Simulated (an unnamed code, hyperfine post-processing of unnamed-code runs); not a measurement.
# Reading the 17O spectrum of NaTiSi2O6

Calculated values: DFT, PBEsol+U, plane-wave PAW, default files (PAW set soft_2), collinear spin, scalar-relativistic (unnamed code), contact and point-dipole shifts scaled to 330 K with Θ = 0 K (a pure Curie law); spin-only moments, above the ordering temperature.

```xyz
20
Lattice="5.2993 0.0000 0.0000 1.3876 6.3907 0.0000 1.4060 0.3186 6.4406" Properties=species:S:1:pos:R:3 pbc="T T T"
Ti    4.6624    2.6079    0.6201
Ti    3.4305    4.1013    5.8205
Si    5.5366    5.6917    1.3078
Si    2.5562    1.0176    5.1328
Si    2.8878    4.5937    2.4652
Si    5.2050    2.1156    3.9754
Na    2.0070    1.3448    1.9487
Na    6.0859    5.3645    4.4920
O     3.9770    0.7738    0.7012
O     4.1159    5.9355    5.7395
O     5.5338    4.4682    0.2263
O     2.5590    2.2411    6.2143
O     6.9201    5.6297    2.1970
O     1.1727    1.0796    4.2437
O     4.2657    5.4922    2.3479
O     3.8272    1.2171    4.0927
O     2.8939    3.4722    1.2776
O     5.1989    3.2371    5.1630
O     2.7115    4.0720    3.9652
O     5.3814    2.6373    2.4754
```

17O MAS at 2.35 T (13.6 MHz), 30 kHz, 330 K; contact and dipolar shift alone, no orbital or quadrupolar part; lines under 1.5 % of the strongest are left out. Lines of the NMR spectrum (strongest = 100):

```tsv
position (ppm)	intensity
-1115.0	99
-1060.1	99
-864.3	99
-802.3	99
166.9	100
194.5	100
```

Q: Find the isotropic shifts among the lines and assign them to the O sites.

Sidebands are spaced by 2211 ppm (the spinning rate over the resonance of 13.6 MHz). An isotropic line need not be the tallest: it is the area-weighted centre of its own family of sidebands, and the one that stays put when the rate is changed. Isotropic shifts: -1115 ppm for atom 9 and the 1 atom equivalent to it (bonded to 1 Ti at 1.96 Å), reduced anisotropy 545 ppm; -864 ppm for atom 11 and the 1 atom equivalent to it (bonded to 2 Ti at 2.09 Å), reduced anisotropy -426 ppm; 195 ppm for atom 13 and the 1 atom equivalent to it (no Ti within 3.2 Å), reduced anisotropy -78 ppm; 167 ppm for atom 15 and the 1 atom equivalent to it (no Ti within 3.2 Å), reduced anisotropy -79 ppm; -802 ppm for atom 17 and the 1 atom equivalent to it (bonded to 2 Ti at 2.08 to 2.11 Å), reduced anisotropy -425 ppm; -1060 ppm for atom 19 and the 1 atom equivalent to it (bonded to 1 Ti at 1.99 Å), reduced anisotropy 522 ppm. The families' total areas stand as 1:1:1:1:1:1; where areas are equal the match rests on the calculation.

Measured cost: 74 s on 4 threads of Arm Neoverse V1, shared host (unnamed code, SCF and fields at the nuclei, PBEsol+U, spin-polarised, NaTiSi2O6, 20 atoms, k-mesh 5×4×4, cutoff 420 eV).

[Logs are printed without paths, hosts, clocks, repeated set-up lines and the standing remarks that a program may print on its own settings, such as how far it seeks lower states.]

[Hosts, paths, dates, database ids (printed as entryN), source tags and the programs' standing remarks are cut or masked in the printed files.]
